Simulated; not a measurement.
## BN (F-43m): in-plane stress against strain, fitted and tested on a withheld row

System: BN (F-43m), 1 B and 1 N in the cell. From the study “BN (F-43m): modes against biaxial strain in the (001) plane”.

Method: DFT LDA, scalar-relativistic, plane waves, PAW; PAW set soft_1. Settings shared by all rows: cutoff 420 eV. The PAW files were made for PBE; the program adapts parts of them to the functional of the run, but their partial waves stay those of PBE, an approximation that was not tested in this session. Only the zone centre was solved, so an instability at another wavevector cannot show here.

Stress is positive in compression; energies are extrapolated to zero smearing, and E0 is that at rest; the axis is the normal of the plane; the edges not held and the atoms are relaxed in each cell.

The table, with one value held back:

```tsv
strain (%)	in-plane stress (GPa)
-4	42.92
-3	31.00
-2	19.92
-1	9.59
0	-0.01
1	?
2	-17.24
3	-24.97
4	-32.14
```

Q: Fit the rows given and predict the in-plane stress at strain = 1 %.

**Law.** Hooke's law makes the stress proportional to the strain at first, and higher-order elasticity bends the line, so a cubic is fitted; stress is positive in compression. In symbols, σ = c0 + c1 x + c2 x² + c3 x³, x in %, with in-plane stress in GPa.

**Fit.** Least squares on 8 rows gives c0 = -0.013244, c1 = -9.2589, c2 = 0.33745 and c3 = -0.0077259.

```tsv
strain (%)	computed	fit	computed − fit
-4	42.92	42.916	0.004
-3	31.00	31.009	-0.009
-2	19.92	19.916	0.004
-1	9.59	9.591	-0.001
0	-0.01	-0.013	0.003
2	-17.24	-17.243	0.003
3	-24.97	-24.961	-0.009
4	-32.14	-32.144	0.004
```

The slope at zero strain gives a biaxial modulus of −100 c1 = 926 GPa in the (001) plane.

**Prediction.** At strain = 1 % the law predicts -8.942 GPa. The computed value is -8.94 GPa, within one unit of its last digit of the prediction. The row lies between fitted rows, so this is an interpolation. The miss is of the size of the rounding of the printed values.

Measured cost of this study's runs, whether or not they are used above (LDA, BN, 2 atoms, cutoff 420 eV), all on 4 threads of AMD EPYC (Zen 3), shared host:

| run | k-mesh | runs | wall time |
| --- | --- | --- | --- |
| cell relaxation | 10×10×10 | 1 | 3.4 s |
| cell relaxation | 12×12×12 | 10 | 2.4 to 16 s each |
| DFPT phonons | 12×12×12 | 9 | 8.6 to 38 s each |

[Logs are printed without paths, hosts, clocks, repeated set-up lines and the standing remarks that a program may print on its own settings, such as how far it seeks lower states.]

[Hosts, paths, dates, database ids (printed as entryN), source tags and the programs' standing remarks are cut or masked in the printed files.]
